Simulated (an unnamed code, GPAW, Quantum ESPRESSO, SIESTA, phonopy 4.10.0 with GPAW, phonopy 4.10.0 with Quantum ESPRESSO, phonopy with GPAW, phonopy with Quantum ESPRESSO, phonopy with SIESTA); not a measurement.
## NaI (Fm-3m): modes at Γ in several programs

Aim: the zone-centre modes of NaI (Fm-3m) from the forces on displaced atoms, in more than one program.

Program: Quantum ESPRESSO 7.5. Level of theory: DFT LDA, plane waves, GBRV ultrasoft pseudopotentials (first level). Results are calculated unless marked as measured.

Most raw output is cut from this account.

## Step 1: Starting point

It takes space group Fm-3m (No. 225, cubic). The conventional cell has a = 6.473 Å, b = 6.473 Å, c = 6.473 Å, α = 90.00°, β = 90.00°, γ = 90.00°. Na has 6 I at 3.24 Å nearest. Nearest to I lie 6 Na at 3.24 Å. Farther neighbours and most contacts between anions are not listed.

## Step 2: A first look

A cheap run with smearing and empty bands tells whether the crystal has a gap, which sets the smearing width and the k meshes later on.

This step: DFT LDA, scalar-relativistic, plane waves, PAW; PAW set soft_1 (unnamed code).

File input.yaml:

```yaml
crystal:
  lattice:
    - [0.0, 3.2364, 3.2364]
    - [3.2364, 0.0, 3.2364]
    - [3.2364, 3.2364, 0.0]
  atoms:
    - { symbol: Na, position: [0.0, 0.0, 0.0] }
    - { symbol: I, position: [0.5, 0.5, 0.5] }
kpoints:
  mp_grid: { grid: [6, 6, 6] }
hamiltonian:
  xc: lda
  pseudopotentials: { kind: paw, paw: { folder: soft_1 }, xc_functional: pbe }
scf:
  occupations: { method: gaussian, width: 0.1 }
output:
  forces: true
  stress: true
  eigenvalues: true
```

Started as:

```
dft run input.yaml --threads 4 --pin off --max-ram 9216MiB --backend cpu --events-out ev --progress --plain --runs-dir out
```

Run time: 2.7 s. Hardware: 4 threads of Intel Xeon at 2.50GHz (Skylake/Cascade Lake), shared host; peak memory 0.32 GiB.

Numbers from this step:

* pressure: -1.637 GPa
* gap on the k-mesh: 3.333 eV
* volume per atom: 33.90 Å³

A gap of 3.3 eV opens on this mesh, so the crystal is taken as an insulator; the start stands at -1.6 GPa.

## Step 3: The level's own cell, Quantum ESPRESSO LDA

A level has its own equilibrium cell, which is sought here; levels that aren't relaxed below take the first one's cell. Plane waves with GBRV ultrasoft potentials: the basis doesn't move with the atoms and converges with the cutoff.

This step: DFT LDA, plane waves, GBRV ultrasoft pseudopotentials (Quantum ESPRESSO 7.5).

File relax.py:

```python
import os
import numpy as np
from ase.io import read, write
from ase.calculators.espresso import Espresso, EspressoProfile
from ase.constraints import FixSymmetry
from ase.optimize import BFGS
from ase.filters import FrechetCellFilter

def calculator(label):
    return Espresso(profile=EspressoProfile(command='mpirun -n 4 pw.x -nk 4', pseudo_dir=os.path.abspath('pseudo')), directory=label,
                    pseudopotentials={'Na': 'Na.upf', 'I': 'I.upf'}, kpts=(6, 6, 6),
                    input_data=dict(ecutwfc=61.0, ecutrho=366.0, occupations='smearing', smearing='gaussian', degauss=0.002, conv_thr=1e-10,
                                    mixing_beta=0.7, electron_maxstep=200, tprnfor=True, tstress=True))

atoms = read('POSCAR')
atoms.set_constraint(FixSymmetry(atoms, symprec=1e-3))
atoms.calc = calculator('relax')
opt = BFGS(FrechetCellFilter(atoms), trajectory='relax.traj')
if not opt.run(fmax=0.002, steps=80):
    raise RuntimeError('relaxation not converged')
print('cell', atoms.cell.cellpar().round(4), 'volume per atom', round(atoms.get_volume() / len(atoms), 4))
```

File POSCAR:

```
Na I 
 1.0000000000000000
     0.0000000000000000    3.2364000000000002    3.2364000000000002
     3.2364000000000002    0.0000000000000000    3.2364000000000002
     3.2364000000000002    3.2364000000000002    0.0000000000000000
 Na  I  
   1   1
Direct
  0.0000000000000000  0.0000000000000000 -0.0000000000000000
  0.5000000000000000  0.5000000000000000  0.4999999999999999
```

Started as:

```
python relax.py
```

The steps of the relaxation:

```
step  energy less that of the first step (eV)  volume (Å³)
   1                                   0.0000        67.80
   2                                  -0.0049        67.30
   3                                  -0.0336        60.54
   4                                  -0.0346        61.57
   5                                  -0.0346        61.45
```

```
conventional cell, symmetrised  before  after  change
                         a (Å)   6.473  6.264  -3.2 %
                         b (Å)   6.473  6.264  -3.2 %
                         c (Å)   6.473  6.264  -3.2 %
              volume (Å³/atom)   33.90  30.72  -9.4 %
```

The relaxed structure:

```xyz
2
Lattice="0.0000 3.1320 3.1320 3.1320 0.0000 3.1320 3.1320 3.1320 0.0000" Properties=species:S:1:pos:R:3 pbc="T T T"
Na    0.0000    0.0000    0.0000
I     3.1320    3.1320    3.1320
```

Numbers from this step:

```
volume per atom : 30.72 Å³
```

The cutoff is raised for this step, since the stress converges more slowly than the forces and a low one would shrink the cell.

## Step 4: Forces on displaced atoms, Quantum ESPRESSO LDA (own cell)

At the zone centre all cells move alike, so single atoms of the unit cell are moved, by 0.02 Å along the few directions that symmetry leaves unlike.

File forces.py:

```python
import os
import numpy as np
from ase.io import read, write
from ase.calculators.espresso import Espresso, EspressoProfile
from glob import glob

def calculator(label):
    return Espresso(profile=EspressoProfile(command='mpirun -n 4 pw.x -nk 4', pseudo_dir=os.path.abspath('pseudo')), directory=label,
                    pseudopotentials={'Na': 'Na.upf', 'I': 'I.upf'}, kpts=(6, 6, 6),
                    input_data=dict(ecutwfc=45.0, ecutrho=270.0, occupations='smearing', smearing='gaussian', degauss=0.002, conv_thr=1e-10,
                                    mixing_beta=0.7, electron_maxstep=200, tprnfor=True, tstress=False))

forces = []
for name in sorted(glob('POSCAR-*')):
    atoms = read(name, format='vasp')
    atoms.calc = calculator(name.replace('POSCAR', 'disp'))
    forces.append(atoms.get_forces())
    print(name, 'energy', round(atoms.get_potential_energy(), 6), 'eV  largest force', round(float(abs(forces[-1]).max()), 5), 'eV/A', flush=True)
np.save('forces.npy', np.array(forces))
```

File POSCAR:

```
Na I 
 1.0000000000000000
     0.0000000000000000    3.1320380999999986    3.1320380999999982
     3.1320380999999977    0.0000000000000000    3.1320380999999977
     3.1320380999999986    3.1320380999999990    0.0000000000000000
 Na  I  
   1   1
Direct
  0.0000000000000000  0.0000000000000000 -0.0000000000000000
  0.5000000000000001  0.4999999999999999  0.5000000000000000
```

File displace.py:

```python
import phonopy
from phonopy.interface.calculator import read_crystal_structure, write_supercells_with_displacements

cell, info = read_crystal_structure('POSCAR', interface_mode='vasp')
ph = phonopy.Phonopy(cell, supercell_matrix=[1, 1, 1], primitive_matrix='P')
ph.generate_displacements(distance=0.02)
write_supercells_with_displacements('vasp', ph.supercell, ph.supercells_with_displacements)
ph.save('phonopy_disp.yaml')
print(len(ph.supercells_with_displacements), 'displaced supercells of', len(ph.supercell), 'atoms')
```

Started as:

```
python displace.py
python forces.py
```

Hardware: 4 MPI ranks.

The largest force component is 0.018 eV/Å. The forces are taken at 45 Ry, well under the cutoff of the relaxation, so they carry a larger basis error.

## Step 5: From forces to phonons, Quantum ESPRESSO LDA (own cell)

Forces over shifts give the constants, symmetry fills in the rest, and the drift of the forces is removed so that the acoustic modes vanish at Γ.

File phonons.py:

```python
import numpy as np
import phonopy

ph = phonopy.load('phonopy_disp.yaml', produce_fc=False, is_nac=False)
f = np.load('forces.npy')
ph.forces = f - f.mean(axis=1, keepdims=True)
ph.produce_force_constants()
ph.symmetrize_force_constants()
ph.run_qpoints([[0, 0, 0]])
print('THz', np.round(ph.qpoints.frequencies[0], 3))
ph.set_irreps([0, 0, 0], degeneracy_tolerance=0.05)
ph.show_irreps()
```

Started as:

```
python phonons.py
```

Worked out from the results:

```
highest optical zone-centre mode (no LO-TO term) : 131.5 cm⁻¹
lowest optical zone-centre mode                  : 131.5 cm⁻¹
```

No LO-TO term; unit eigenvectors of the mass-weighted matrix. Modes at Γ, with each element's share of the kinetic energy:

```
mode  frequency (cm⁻¹)  symmetry  Na %  I %
   1               0.0       T1u    15   85
   2               0.0       T1u    15   85
   3               0.0       T1u    15   85
   4             131.5       T1u    85   15
   5             131.5       T1u    85   15
   6             131.5       T1u    85   15
```

Displacements in mode 6 (131.5 cm⁻¹), the largest set to 1:
```
Na1  0.00  0.05  1.00
I2   0.00 -0.01 -0.18
```

The lowest optical mode at Γ lies at 132 cm⁻¹.

## Step 6: Relaxing the cell, GPAW LDA

A level has its own equilibrium cell, which is sought here; levels that aren't relaxed below take the first one's cell. Plane waves don't move with the atoms and converge with the cutoff; the PAW setups add fixed atomic parts.

This step: DFT LDA, scalar-relativistic, plane waves, GPAW PAW setups (GPAW 26.7.0).

File relax.py:

```python
import os
import numpy as np
from ase.io import read, write
from gpaw import GPAW, PW, FermiDirac
from ase.constraints import FixSymmetry
from ase.optimize import BFGS
from ase.filters import FrechetCellFilter

def calculator(label):
    return GPAW(mode=PW(850), xc='LDA', kpts={'size': (6, 6, 6), 'gamma': True}, occupations=FermiDirac(0.01),
                convergence={'forces': 1e-4, 'density': 1e-7}, maxiter=200, txt=label + '.txt')

atoms = read('POSCAR')
atoms.set_constraint(FixSymmetry(atoms, symprec=1e-3))
atoms.calc = calculator('relax')
opt = BFGS(FrechetCellFilter(atoms), trajectory='relax.traj')
if not opt.run(fmax=0.002, steps=80):
    raise RuntimeError('relaxation not converged')
print('cell', atoms.cell.cellpar().round(4), 'volume per atom', round(atoms.get_volume() / len(atoms), 4))
```

POSCAR is that of step 4.

Started as:

```
mpirun -n 4 gpaw python relax.py
```

Little changed from the start: no atom moved by 0.005 Å and no cell edge by 0.1 %.

Worked out from the results:

```yaml
volume_per_atom: 30.76 Å³
```

Its volume is 0.1 % above that of the first level. The cutoff is raised for this step, since the stress converges more slowly than the forces and a low one would shrink the cell.

## Step 7: Displaced cells, GPAW LDA (own cell)

File forces.py:

```python
import os
import numpy as np
from ase.io import read, write
from gpaw import GPAW, PW, FermiDirac
from glob import glob
from ase.parallel import parprint, world

def calculator(label):
    return GPAW(mode=PW(650), xc='LDA', kpts={'size': (6, 6, 6), 'gamma': True}, occupations=FermiDirac(0.01),
                convergence={'forces': 1e-4, 'density': 1e-7}, maxiter=200, txt=label + '.txt')

forces = []
for name in sorted(glob('POSCAR-*')):
    atoms = read(name, format='vasp')
    atoms.calc = calculator(name.replace('POSCAR', 'disp'))
    forces.append(atoms.get_forces())
    parprint(name, 'energy', round(atoms.get_potential_energy(), 6), 'eV  largest force', round(float(abs(forces[-1]).max()), 5), 'eV/A', flush=True)
if world.rank == 0:
    np.save('forces.npy', np.array(forces))
```

File POSCAR:

```
Na I 
 1.0000000000000000
     0.0000000000000000    3.1333622000000050    3.1333622000000001
     3.1333622000000019    0.0000000000000000    3.1333622000000005
     3.1333622000000019    3.1333622000000059    0.0000000000000000
 Na  I  
   1   1
Direct
  0.0000000000000000  0.0000000000000000 -0.0000000000000000
  0.5000000000000001  0.5000000000000001  0.4999999999999999
```

displace.py is that of step 4.

Started as:

```
python displace.py
mpirun -n 4 gpaw python forces.py
```

Hardware: 4 MPI ranks.

Worked out from the results:

```yaml
net_force_left_over_by_displaced_cell: 0, 0 eV/Å
```

The largest force component is 0.017 eV/Å. The forces are taken at 650 eV, well under the cutoff of the relaxation, so they carry a larger basis error.

## Step 8: From forces to phonons, GPAW LDA (own cell)

phonons.py is that of step 5.

Started as:

```
python phonons.py
```

Numbers from this step:

```yaml
highest_optical_zone_centre_mode_no_lo_to_term: 130.5 cm⁻¹
lowest_optical_zone_centre_mode: 130.5 cm⁻¹
```

No LO-TO term; unit eigenvectors of the mass-weighted matrix. Modes at Γ, with each element's share of the kinetic energy:

```
mode  frequency (cm⁻¹)  symmetry  Na %  I %
   1               0.0       T1u    15   85
   2               0.0       T1u    15   85
   3               0.0       T1u    15   85
   4             130.5       T1u    85   15
   5             130.5       T1u    85   15
   6             130.5       T1u    85   15
```

The highest optical mode goes from 131.5 cm⁻¹ in the first level to 130.5 cm⁻¹, in a cell 0.1 % larger.

## Step 9: The two compared: Quantum ESPRESSO LDA GBRV ultrasoft 45 (own cell) and GPAW LDA 650 (own cell)

Modes are matched by rank at each shared wavevector, so modes of unlike symmetry can be paired where their order differs.

Worked out from the results:

- root-mean-square difference: 1.03 cm⁻¹
- largest difference: 1.03 cm⁻¹

Mode numbers are those of the first run; the acoustic modes at Γ are left out. Frequencies side by side, by row:

```
q (reciprocal lattice)  mode  Quantum ESPRESSO LDA GBRV ultrasoft 45 (own cell) (cm⁻¹)  GPAW LDA 650 (own cell) (cm⁻¹)
                 0 0 0     4                                                     131.5                           130.5
                 0 0 0     5                                                     131.5                           130.5
                 0 0 0     6                                                     131.5                           130.5
```

The largest difference on the solved modes is 1.03 cm⁻¹, 0.78 % of the first level's highest frequency.

## Step 10: Relaxing the cell, SIESTA LDA DZP

A level has its own equilibrium cell, which is sought here; levels that aren't relaxed below take the first one's cell. Strictly confined atomic orbitals (DZP) keep the basis small; forces then carry an error of the basis and a ripple from the real-space grid.

This step: DFT LDA, numerical atomic orbitals (DZP), PseudoDojo norm-conserving pseudopotentials converted to PSML (SIESTA 5.4.2).

File relax.py:

```python
import os
import numpy as np
from ase.io import read, write
from ase.units import Rydberg
from ase.calculators.siesta import Siesta
from ase.calculators.siesta.parameters import Species
from ase.constraints import FixSymmetry
from ase.optimize import BFGS
from ase.filters import FrechetCellFilter

def calculator(label):
    return Siesta(label='siesta', directory=label, command='mpirun -n 4 siesta < PREFIX.fdf > PREFIX.out', xc='PW92', basis_set='DZP',
                  energy_shift=0.005 * Rydberg, mesh_cutoff=800 * Rydberg, spin='non-polarized', pseudo_path=os.path.abspath('pseudo'), symlink_pseudos=True,
                  species=[Species(symbol=e, basis_set='DZP', pseudopotential=e + '.psml') for e in ['Na', 'I']],
                  fdf_arguments={'kgrid.MonkhorstPack': ['6 0 0 0.0', '0 6 0 0.0', '0 0 6 0.0'], 'SCF.DM.Tolerance': 1e-6, 'MaxSCFIterations': 200, 'SCF.MustConverge': True,
                                 'ElectronicTemperature': '0.01 eV', 'SCF.Mixer.Weight': 0.2, 'SCF.Mixer.History': 8, 'Diag.ParallelOverK': True,
                                 'Grid.CellSampling': ['0.5 0.5 0.0', '0.5 0.0 0.5', '0.0 0.5 0.5']})

atoms = read('POSCAR')
atoms.set_constraint(FixSymmetry(atoms, symprec=1e-3))
atoms.calc = calculator('relax')
opt = BFGS(FrechetCellFilter(atoms), trajectory='relax.traj')
if not opt.run(fmax=0.002, steps=80):
    raise RuntimeError('relaxation not converged')
print('cell', atoms.cell.cellpar().round(4), 'volume per atom', round(atoms.get_volume() / len(atoms), 4))
```

File POSCAR:

```
Na I 
 1.0000000000000000
     0.0000000000000000    3.1320380999999986    3.1320380999999982
     3.1320380999999977    0.0000000000000000    3.1320380999999977
     3.1320380999999986    3.1320380999999990    0.0000000000000000
 Na  I  
   1   1
Direct
  0.0000000000000000  0.0000000000000000 -0.0000000000000000
  0.5000000000000001  0.4999999999999999  0.5000000000000000
```

Started as:

```
python relax.py
```

Step by step:

```
step  energy less that of the first step (eV)  volume (Å³)
   1                                   0.0000        61.45
   2                                   0.0000        61.48
   3                                  -0.0002        61.85
```

```
conventional cell, symmetrised  before  after  change
                         a (Å)   6.264  6.278  +0.2 %
                         b (Å)   6.264  6.278  +0.2 %
                         c (Å)   6.264  6.278  +0.2 %
              volume (Å³/atom)   30.72  30.93  +0.7 %
```

The relaxed structure:

```cif
data_structure
_symmetry_space_group_name_H-M 'P 1'
_symmetry_Int_Tables_number 1
_cell_length_a 4.4391
_cell_length_b 4.4391
_cell_length_c 4.4391
_cell_angle_alpha 60.000
_cell_angle_beta 60.000
_cell_angle_gamma 60.000
_cell_volume 61.85
loop_
_atom_site_label
_atom_site_type_symbol
_atom_site_fract_x
_atom_site_fract_y
_atom_site_fract_z
_atom_site_occupancy
Na1 Na 0.00000 0.00000 0.00000 1
I2 I 0.50000 0.50000 0.50000 1
```

Numbers from this step:

```yaml
volume_per_atom: 30.93 Å³
```

Its volume is 0.7 % above that of the first level.

[end of part 1 of 2]

[Host names and launcher messages were left out of these logs when they were recorded.]

[Logs are printed without paths, hosts, clocks, repeated set-up lines and the standing remarks that a program may print on its own settings, such as how far it seeks lower states.]

[Hosts, paths, dates, database ids (printed as entryN), source tags and the programs' standing remarks are cut or masked in the printed files.]
